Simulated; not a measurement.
# Do the potentials matter for GW? LiNbO3 (R3c) at Γ

Aim: G0W0 levels of LiNbO3 (R3c) at Γ with PAW set soft_1, hard PAW, norm-conserving and all-electron data.

Calculated with an electronic-structure code; G0W0 on PBE, plane waves, several kinds of atomic data.

## 1. Set-up

The structure is trigonal, space group R3c (No. 161). Conventional cell: a = 5.152 Å, b = 5.152 Å, c = 13.869 Å, α = 90.00°, β = 90.00°, γ = 120.00°. Nearest to Li lie 6 O at 2.07 to 2.24 Å. Nearest to Nb lie 6 O at 1.88 to 2.13 Å. O has 2 Nb at 1.88 to 2.13 Å and 2 Li at 2.07 to 2.24 Å nearest. Farther neighbours and most contacts between anions are not listed.

The cell and positions come from the Crystallography Open Database and are kept as given unless a step says otherwise.

## 2. PAW set soft_1 data

G0W0 replaces the xc potential by the self-energy, built once from these orbitals. Only a window of levels is corrected, while the sums run over the empty bands that the input names. This step takes PAW set soft_1 files.

This step: G0W0 on PBE, plane waves, PAW; PAW set soft_1.

The input, input.yaml:

```yaml
crystal:
  lattice:
    - [2.5758, 1.4871388234, 4.623]
    - [-2.5758, 1.4871388234, 4.623]
    - [0.0, -2.9742776468, 4.623]
  atoms:
    - { symbol: Li, position: [0.2815, 0.2815, 0.2815] }
    - { symbol: Li, position: [0.7815, 0.7815, 0.7815] }
    - { symbol: Nb, position: [5.5e-05, 5.5e-05, 5.5e-05] }
    - { symbol: Nb, position: [0.500055, 0.500055, 0.500055] }
    - { symbol: O, position: [0.11231, 0.35836, 0.71959] }
    - { symbol: O, position: [0.71959, 0.11231, 0.35836] }
    - { symbol: O, position: [0.35836, 0.71959, 0.11231] }
    - { symbol: O, position: [0.21959, 0.85836, 0.61231] }
    - { symbol: O, position: [0.85836, 0.61231, 0.21959] }
    - { symbol: O, position: [0.61231, 0.21959, 0.85836] }
kpoints:
  mp_grid: { grid: [2, 2, 2] }
hamiltonian:
  xc: pbe
  pseudopotentials: { kind: paw, paw: { folder: soft_1 } }
scf:
  occupations: { method: fixed }
gw:
  n_empty_bands: 443
  ecut_chi: 150.0
  qp_bands: [v6, c3]
  qp_kpoints: [[0, 0, 0]]
  screening: { model: contour_deformation }
```

Launch:

```bash
dft run input.yaml --threads 3 --pin off --max-ram 92160MiB --backend cuda --events-out ev --progress --plain --runs-dir out --devices 1 --max-vram 13GiB
```

Numbers of over 12 decimals in the logs are rounded to 6 here.

The program printed:

```text
GPUs: using 1 of 1 available (devices: 1).
Engine: dft, x86_64-unknown-linux-gnu
Pseudopotentials: kind: paw
Pseudopotential: Li, paw, valence charge 3, recommended cutoff 420 eV (normal), soft_1/Li.paw
Pseudopotential: Nb, paw, valence charge 13, recommended cutoff 420 eV (normal), soft_1/Nb.paw
Pseudopotential: O, paw, valence charge 6, recommended cutoff 420 eV (normal), soft_1/O.paw
Functional definition: PBE
  parameter kappa = 0.804
  parameter beta = 0.066725
  exchange = pbe_x(kappa = kappa, mu = beta*pi^2/3)
  correlation = pbe_c(beta = beta)
concurrent solve slots: 2 of 3 are kept, ahead of what memory takes: no pass of the eigensolver takes more rounds on 2
device memory: the entry about to start is reckoned to put 1.7 GiB on a device that reports 39.7 GiB free (of which the cap on the GPU budget leaves the run 13.0 GiB)
GPU FFT provider: cuFFT
GPU libraries: cuBLAS 13.8.2, cuFFT 12.4.0, cuSOLVER 12.3.4
Crystal: 10 atoms, lattice volume = 106.252 Å³
Basis set: ecut = 420 eV, 2091 PW (Γ)
Bands: 44, of which v1, the nominal top of the filled ones, is band 34 counted from 1 (33 counted from 0)
Symmetry: 6 space group operations
Space group: R3c (ITA 161), of the structure as read, at distance tolerance 4.7e-5 Å
k-points: 4 of 8
Non-local potential: Li, projectors of the file, l = 0: 3, l = 1: 2, l = 2: 1
Non-local potential: Nb, projectors of the file, l = 0: 3, l = 1: 2, l = 2: 2, l = 3: 1
Non-local potential: O, projectors of the file, l = 0: 2, l = 1: 2, l = 2: 1
PAW form: soft (Blöchl's): semilocal exchange-correlation on the pseudo side does not see the compensation charge
PAW one-centre angular grid: Li, 110 points (default); XC on 96 Gauss nodes
PAW one-centre angular grid: Nb, 590 points (default); XC on 64 Gauss nodes
PAW one-centre angular grid: O, 110 points (default); XC on 64 Gauss nodes
Initial density: superposition of atomic densities (chi_scale 0.1, normalization cell, long waves kept (reshape's long-wave potential 0.00 eV rms))
Initial wavefunctions: pseudopotential atomic-orbital guess
GPU buffer pool allocated for 64000 grid points (all kernels)
GPU transforms: local potential and band sums: pruned to the plane-wave sphere, on 40×40×40
Functional: x = pbe(κ = 0.804, μ = 0.219515), c = pbe(β = 0.066725)
SCF iter   1: F=—  HF=-12931.241999 eV  |F-HF|=—  |Δ(HF+E_count)|=         —  Δρ=9.55e-2  dr2=1.00e1  ethr=3.10e-3  ⟨swp⟩=4.0  Hψ=603  notcnv=0  defer=17
preconditioner: auto → Resta (q_TF=auto, 2.533 Å⁻¹)  ε∞=4.9  [insulator: Δε(μ)=4.999 eV  Ē_g=12.710 eV  n_scr=26 (ndim 8)  ℏωp=25.0 eV  f_vac=0.000  ε∞_Penn≈4.9]
SCF iter   2: F=—  HF=-12929.527891 eV  |F-HF|=—  |Δ(HF+E_count)|=    1.71e0  Δρ=4.64e-2  dr2=9.74e-1  ethr=3.10e-3  ⟨swp⟩=2.0  Hψ=331  notcnv=0  defer=18
SCF iter   3: F=—  HF=-12929.454800 eV  |F-HF|=—  |Δ(HF+E_count)|=   7.31e-2  Δρ=2.20e-2  dr2=3.20e-1  ethr=1.43e-3  ⟨swp⟩=2.0  Hψ=247  notcnv=0  defer=28
SCF iter   4: F=—  HF=-12929.473104 eV  |F-HF|=—  |Δ(HF+E_count)|=   1.83e-2  Δρ=9.52e-3  dr2=5.87e-2  ethr=4.71e-4  ⟨swp⟩=2.0  Hψ=171  notcnv=0  defer=32
SCF iter   5: F=—  HF=-12929.481734 eV  |F-HF|=—  |Δ(HF+E_count)|=   8.63e-3  Δρ=2.18e-3  dr2=3.81e-3  ethr=8.63e-5  ⟨swp⟩=3.0  Hψ=307  notcnv=0  defer=32
SCF iter   6: F=—  HF=-12929.482825 eV  |F-HF|=—  |Δ(HF+E_count)|=   1.09e-3  Δρ=3.11e-4  dr2=1.23e-4  ethr=5.60e-6  ⟨swp⟩=2.0  Hψ=235  notcnv=0  defer=32
SCF iter   7: F=—  HF=-12929.482886 eV  |F-HF|=—  |Δ(HF+E_count)|=   6.16e-5  Δρ=4.76e-5  dr2=2.94e-6  ethr=1.81e-7  ⟨swp⟩=2.0  Hψ=233  notcnv=0  defer=14
SCF iter   8: F=—  HF=-12929.482890 eV  |F-HF|=—  |Δ(HF+E_count)|=   3.52e-6  Δρ=1.01e-5  dr2=1.15e-7  ethr=4.33e-9  ⟨swp⟩=2.2  Hψ=295  notcnv=0  defer=13
SCF iter   9: F=-12929.482890 eV  HF=-12929.482890 eV  |F-HF|=2.44e-9  |Δ(HF+E_count)|=   1.48e-7  Δρ=2.93e-6  dr2=1.13e-8  ethr=1.47e-10  ⟨swp⟩=9.0  Hψ=571  notcnv=0
SCF 1 converged in 9 iterations: F = -12929.482890 eV  dr2 = 1.13e-8
[...]
concurrent solve slots: 2 of 3 are kept, ahead of what memory takes: no pass of the eigensolver takes more rounds on 2
device memory: the entry about to start is reckoned to put 2.1 GiB on a device that reports 39.6 GiB free (of which the cap on the GPU budget leaves the run 13.0 GiB)
NSCF: frozen V_eff on 4 k-points
[...]
concurrent solve slots: 2 of 3 are kept, ahead of what memory takes: no pass of the eigensolver takes more rounds on 2
device memory: the entry about to start is reckoned to put 3.2 GiB on a device that reports 39.6 GiB free (of which the cap on the GPU budget leaves the run 13.0 GiB)
NSCF: frozen V_eff on 4 k-points
G₀W₀ screening: q 1/4
[... further progress lines ...]
device memory: the entry about to start is reckoned to put 0.7 GiB on a device that reports 39.4 GiB free (of which the cap on the GPU budget leaves the run 13.0 GiB)
NSCF: frozen V_eff on 1 k-points
device memory: the entry about to start is reckoned to put 0.7 GiB on a device that reports 39.4 GiB free (of which the cap on the GPU budget leaves the run 13.0 GiB)
NSCF: frozen V_eff on 1 k-points
device memory: the entry about to start is reckoned to put 0.7 GiB on a device that reports 39.4 GiB free (of which the cap on the GPU budget leaves the run 13.0 GiB)
NSCF: frozen V_eff on 1 k-points
SCF converged after 9 iterations
Free energy (F): -12929.482890 eV
Harris-Foulkes:  -12929.482890 eV  (|F-HF|=2.44e-9)
Internal energy: -12929.482890 eV  (E = F + TS)
E sigma→0 (E₀):  -12929.482890 eV
Fermi energy:    7.237649 eV
--- Per-component energies (eV) ---
  E_band       = -524.144997
  E_kinetic    = 1794.865784
  E_local      = -4202.658707  (includes V_loc(G=0)·N_el)
  E_nonlocal   = 453.180900
  E_hartree    = 1466.530830
  E_xc         = -782.168387
  E_vxc        = -976.379123  (∫ρ·V_xc dr)
  E_paw        = -7185.324243  (= ΣΔE_a)
  E_vpaw       = -526.220806  (= ΣTr[D̂ρ^β])
  E_aug_tail   = 0.005263  (compensation charges beyond the density's cutoff)
  E_ewald      = -4473.914330
  E_smearing   = -0.000000  (= −TS)
  E_closure    = 0.000000  (closes the sum)
  Σ components = -12929.482890   (vs F -12929.482890, Δ=0.00e0)
--- Band table (eV) ---
  k-point 0: bands = [... 30 lower, 6.5487, 6.7670, 7.2376, 7.2376, 10.8463, 10.8463, 11.3153, 12.4291, ... 6 higher]
  k-point 1: bands = [... 30 lower, 6.9483, 6.9483, 7.0233, 7.0233, 11.1538, 11.1538, 11.9769, 11.9769, ... 6 higher]
  k-point 2: bands = [... 30 lower, 6.5352, 6.5989, 6.7729, 7.0531, 10.9355, 11.4226, 11.8718, 11.9202, ... 6 higher]
  k-point 3: bands = [... 30 lower, 6.9258, 6.9258, 6.9258, 6.9258, 11.8996, 11.8996, 12.0992, 12.0992, ... 6 higher]
--- G₀W₀: contour deformation, 6 samples at zero and on the imaginary axis and 0 off it, 8 q-points, 443 empty bands' worth ---
  eigenvalues of the whole cell's RPA ε∞ on this k-mesh (on a slab, of 1 + 4πα/V) = 5.1908, 5.1908, 5.2328; static W/v taken at q = 0 is 0.192155
  bands read: the sum over 477 bands ends inside a degenerate multiplet in 2 slots, whose members it reads at an even weight; the widest, k=1: bands 477 to 478 (counted from 1) at 1/2 each
    ik  band        ε_KS         Σx   Σc(E_QP)       V_xc       Z   E_QP_lin       E_QP  E_QP is
     0    29      6.5443   -25.0020     4.4214   -19.9594  0.7258     5.9153     5.9231  root
     0    30      6.5487   -25.8652     4.6948   -20.5858  0.7239     5.9572     5.9641  root
     0    31      6.5487   -25.8652     4.6948   -20.5858  0.7239     5.9572     5.9641  root
     0    32      6.7670   -26.0600     4.8369   -20.5783  0.7302     6.1144     6.1222  root
     0    33      7.2376   -25.9210     4.6718   -20.6808  0.7291     6.6636     6.6693  root
     0    34      7.2376   -25.9210     4.6718   -20.6808  0.7291     6.6636     6.6693  root
     0    35     10.8463   -13.6168    -5.0793   -19.6761  0.7715    11.8399    11.8262  root
     0    36     10.8463   -13.6168    -5.0793   -19.6761  0.7715    11.8399    11.8262  root
     0    37     11.3153   -13.9011    -5.0382   -19.9142  0.7650    12.3047    12.2900  root
```

Elapsed: 20 s, on 1 × NVIDIA H100 80GB HBM3 (shared by 6 runs) with 3 threads of AMD EPYC 7R13 (Zen 3), shared host; peak memory 1.1 GiB.

Reading the cycles: dr2 is the Hartree energy of the density residual (eV), the measure of convergence; HF is the Harris–Foulkes estimate of the energy, which meets the free energy F at convergence.

Numbers from this step:

```yaml
bands_summed: 477
rpa_eps_infinity_on_this_mesh_eigenvalues: 5.191, 5.191, 5.233
plane_waves_in_the_screening_matrix: 453
q_points_in_the_mesh: 8
least_direct_g0w0_gap_on_the_computed_points: 5.157 eV
```

## 3. Hard PAW data

This step: G0W0 on PBE, plane waves, PAW.

Changes to input.yaml since step 2:

```diff
@@ -20,3 +20,3 @@
   xc: pbe
-  pseudopotentials: { kind: paw, paw: { folder: soft_1 } }
+  pseudopotentials: { kind: paw, source: dft }
 scf:
```

The program printed:

```text
GPUs: using 1 of 1 available (devices: 1).
[...]
GPU FFT provider: cuFFT
GPU libraries: cuBLAS 13.8.2, cuFFT 12.4.0, cuSOLVER 12.3.4
Crystal: 10 atoms, lattice volume = 106.252 Å³
Basis set: ecut = 930 eV, 6833 PW (Γ)
Bands: 44, of which v1, the nominal top of the filled ones, is band 34 counted from 1 (33 counted from 0)
[... 1 set-up line left out ...]
[...]
k-points: 4 of 8
[...]
GPU buffer pool allocated for 262144 grid points (all kernels)
[...]
SCF iter   1: F=—  HF=-12950.488152 eV  |F-HF|=—  |Δ(HF+E_count)|=         —  Δρ=9.98e-2  dr2=1.04e1  ethr=3.10e-3  ⟨swp⟩=5.0  Hψ=578  notcnv=0  defer=23
[...]
SCF iter   9: F=-12948.353505 eV  HF=-12948.353505 eV  |F-HF|=6.09e-10  |Δ(HF+E_count)|=   1.77e-7  Δρ=2.58e-6  dr2=8.19e-9  ethr=1.47e-10  ⟨swp⟩=10.2  Hψ=666  notcnv=0
SCF 1 converged in 9 iterations: F = -12948.353505 eV  dr2 = 8.19e-9
[...]
NSCF: frozen V_eff on 4 k-points
[...]
G₀W₀ screening: q 1/4
[... further progress lines ...]
[...]
SCF converged after 9 iterations
Free energy (F): -12948.353505 eV
[...]
Internal energy: -12948.353505 eV  (E = F + TS)
E sigma→0 (E₀):  -12948.353505 eV
Fermi energy:    7.251365 eV
[...]
--- Band table (eV) ---
  k-point 0: bands = [... 30 lower, 6.5616, 6.7810, 7.2514, 7.2514, 10.8565, 10.8565, 11.3258, 12.4396, ... 6 higher]
  k-point 1: bands = [... 30 lower, 6.9628, 6.9628, 7.0372, 7.0372, 11.1627, 11.1627, 11.9889, 11.9889, ... 6 higher]
  k-point 2: bands = [... 30 lower, 6.5485, 6.6121, 6.7852, 7.0680, 10.9455, 11.4326, 11.8847, 11.9301, ... 6 higher]
  k-point 3: bands = [... 30 lower, 6.9395, 6.9395, 6.9395, 6.9395, 11.9117, 11.9117, 12.1122, 12.1122, ... 6 higher]
[...]
0    29      6.5578   -25.0010     4.3958   -19.9575  0.7257     5.9017     5.9101  root
     0    30      6.5616   -25.8618     4.6699   -20.5802  0.7238     5.9422     5.9499  root
     0    31      6.5616   -25.8618     4.6699   -20.5802  0.7238     5.9422     5.9499  root
     0    32      6.7810   -26.0559     4.8140   -20.5715  0.7300     6.1020     6.1106  root
     0    33      7.2514   -25.9165     4.6459   -20.6731  0.7289     6.6476     6.6539  root
     0    34      7.2514   -25.9165     4.6459   -20.6731  0.7289     6.6476     6.6539  root
     0    35     10.8565   -13.6059    -5.1081   -19.6630  0.7714    11.8183    11.8055  root
     0    36     10.8565   -13.6059    -5.1081   -19.6630  0.7714    11.8183    11.8055  root
     0    37     11.3258   -13.8903    -5.0680   -19.9020  0.7648    12.2831    12.2694  root
```

Wall time 22 s (1 × NVIDIA H100 80GB HBM3 (shared by 6 runs) with 3 threads); peak memory 1.5 GiB; 26 s of CPU time.

Numbers from this step:

```yaml
bands_summed: 477
rpa_eps_infinity_on_this_mesh_eigenvalues: 5.196, 5.196, 5.240
plane_waves_in_the_screening_matrix: 453
q_points_in_the_mesh: 8
least_direct_g0w0_gap_on_the_computed_points: 5.152 eV
```

## 4. Norm-conserving data

This step: G0W0 on PBE, plane waves, norm-conserving pseudopotentials.

Changes to input.yaml since step 3:

```diff
@@ -20,3 +20,3 @@
   xc: pbe
-  pseudopotentials: { kind: paw, source: dft }
+  pseudopotentials: { kind: nc }
 scf:
```

The program printed:

```text
GPUs: using 1 of 1 available (devices: 1).
[...]
GPU FFT provider: cuFFT
GPU libraries: cuBLAS 13.8.2, cuFFT 12.4.0, cuSOLVER 12.3.4
Crystal: 10 atoms, lattice volume = 106.252 Å³
Basis set: ecut = 1240 eV, 10569 PW (Γ)
Bands: 44, of which v1, the nominal top of the filled ones, is band 34 counted from 1 (33 counted from 0)
[... 1 set-up line left out ...]
[...]
k-points: 4 of 8
[...]
0    32      6.8146   -26.0721     4.8200   -20.5759  0.7299     6.1297     6.1384  root
     0    33      7.2836   -25.9333     4.6506   -20.6802  0.7288     6.6746     6.6811  root
     0    34      7.2836   -25.9333     4.6506   -20.6802  0.7288     6.6746     6.6811  root
     0    35     10.8893   -13.6069    -5.1163   -19.6650  0.7714    11.8436    11.8310  root
     0    36     10.8893   -13.6069    -5.1163   -19.6650  0.7714    11.8436    11.8310  root
     0    37     11.3578   -13.8948    -5.0750   -19.9067  0.7648    12.3081    12.2947  root
[key lines of the parts left out:]
SCF converged after 9 iterations
Free energy (F): -6802.427031 eV
Fermi energy:    7.283589 eV
```

Wall time 27 s (1 × NVIDIA H100 80GB HBM3 (shared by 6 runs) with 3 threads); peak memory 1.6 GiB; 34 s of CPU time.

Numbers from this step:

- bands summed: 477
- RPA ε∞ on this mesh (eigenvalues): 5.191, 5.191, 5.234
- plane waves in the screening matrix: 453
- least direct G0W0 gap on the computed points: 5.150 eV

## 5. All-electron data

This step: G0W0 on PBE, plane waves, all-electron datasets made for the crystal.

Changes to input.yaml since step 4:

```diff
@@ -20,3 +20,3 @@
   xc: pbe
-  pseudopotentials: { kind: nc }
+  pseudopotentials: { kind: all_electron }
 scf:
```

The program printed:

```text
GPUs: using 1 of 1 available (devices: 1).
[...]
GPU FFT provider: cuFFT
GPU libraries: cuBLAS 13.8.2, cuFFT 12.4.0, cuSOLVER 12.3.4
Crystal: 10 atoms, lattice volume = 106.252 Å³
Basis set: ecut = 2805 eV, 35889 PW (Γ), exchange–correlation on 192×192×192 points (8 copies of the dense FFT grid, shifted against one another)
Bands: 82, of which v1, the nominal top of the filled ones, is band 68 counted from 1 (67 counted from 0)
[...]
0    66      8.9080   -26.0539     4.8073   -20.5718  0.7301     8.2245     8.2332  root
     0    67      9.3786   -25.9136     4.6390   -20.6717  0.7290     8.7692     8.7757  root
     0    68      9.3786   -25.9136     4.6390   -20.6717  0.7290     8.7692     8.7757  root
     0    69     12.9838   -13.5976    -5.1206   -19.6616  0.7716    13.9399    13.9272  root
     0    70     12.9838   -13.5976    -5.1206   -19.6616  0.7716    13.9399    13.9272  root
     0    71     13.4531   -13.8825    -5.0799   -19.9010  0.7650    14.4052    14.3916  root
[key lines of the parts left out:]
SCF converged after 10 iterations
Free energy (F): -220601.917986 eV
Fermi energy:    9.378599 eV
```

It took 30 s on 1 × NVIDIA H100 80GB HBM3 (shared by 6 runs) with 3 threads; peak memory 3.9 GiB.

This step gave:

| Item | Value |
| --- | --- |
| bands summed | 511 |
| RPA ε∞ on this mesh (eigenvalues) | 5.196, 5.196, 5.240 |
| plane waves in the screening matrix | 453 |
| least direct G0W0 gap on the computed points | 5.151 eV |

## 6. The levels at Γ

PBE levels at Γ, in eV from the top filled level at Γ, which need not be the valence top:

```
band  PAW set soft_1  hard PAW  norm-conserving  all-electron
  v6          -0.693    -0.694           -0.693        -0.694
  v5          -0.689    -0.690           -0.687        -0.690
  v4          -0.689    -0.690           -0.687        -0.690
  v3          -0.471    -0.470           -0.469        -0.471
  v2           0.000     0.000            0.000         0.000
  v1           0.000     0.000            0.000         0.000
  c1           3.609     3.605            3.606         3.605
  c2           3.609     3.605            3.606         3.605
  c3           4.078     4.074            4.074         4.074
```

G0W0 levels at Γ, in eV from the top filled level at Γ, which need not be the valence top:

```
band  PAW set soft_1  hard PAW  norm-conserving  all-electron
  v6          -0.746    -0.744           -0.743        -0.744
  v5          -0.705    -0.704           -0.702        -0.704
  v4          -0.705    -0.704           -0.702        -0.704
  v3          -0.547    -0.543           -0.543        -0.543
  v2           0.000     0.000            0.000         0.000
  v1           0.000     0.000            0.000         0.000
  c1           5.157     5.152            5.150         5.151
  c2           5.157     5.152            5.150         5.151
  c3           5.621     5.615            5.614         5.616
```

Times are wall times on 1 × NVIDIA H100 80GB HBM3 (shared by 6 runs) with 3 threads of AMD EPYC 7R13 (Zen 3), shared host, good to a factor of about two.

```
           data  cutoff (eV)  plane waves  electrons  time  host memory (GiB)
 PAW set soft_1          420         2091       68.0  20 s                1.1
       hard PAW          930         6833       68.0  22 s                1.5
norm-conserving         1240        10569       68.0  27 s                1.6
   all-electron         2805        35889      136.0  30 s                3.9
```

## 7. Results

```yaml
paw_set_soft_1: direct gap at Γ 5.16 eV (start 3.61 eV)
hard_paw: direct gap at Γ 5.15 eV (start 3.61 eV)
norm_conserving: direct gap at Γ 5.15 eV (start 3.61 eV)
all_electron: direct gap at Γ 5.15 eV (start 3.61 eV)
settings: 2×2×2 mesh, 443 empty bands, screening to 150 eV
```

What this shows: Against the all-electron run, the direct G0W0 gap at Γ differs by +0.01 eV (PAW set soft_1), +0.0001 eV (hard PAW) and −0.002 eV (norm-conserving), and the starting gap by +0.003, −0.0001 and +0.001 eV. The largest difference in any level is +0.01 eV, for c1 on PAW set soft_1 data. All runs share mesh, empty bands and screening cutoff, which are modest; harder data converge more slowly in bands, so part of the differences is basis error. The many-body steps are scalar-relativistic: spin-orbit coupling is not in them.

[Paths, hosts, dates, memory and timing lines, banners, echoed tables and standing remarks are left out of the program output.]

[Logs are printed without paths, hosts, clocks, repeated set-up lines and the standing remarks that a program may print on its own settings, such as how far it seeks lower states.]

[Runs of the session that timed out or met a known fault of the program may be left out.]

[Cells called generated may have been cut or substituted from an entry of the Crystallography Open Database or the Materials Project.]

[Hosts, paths, dates, database ids (printed as entryN), source tags and the programs' standing remarks are cut or masked in the printed files.]
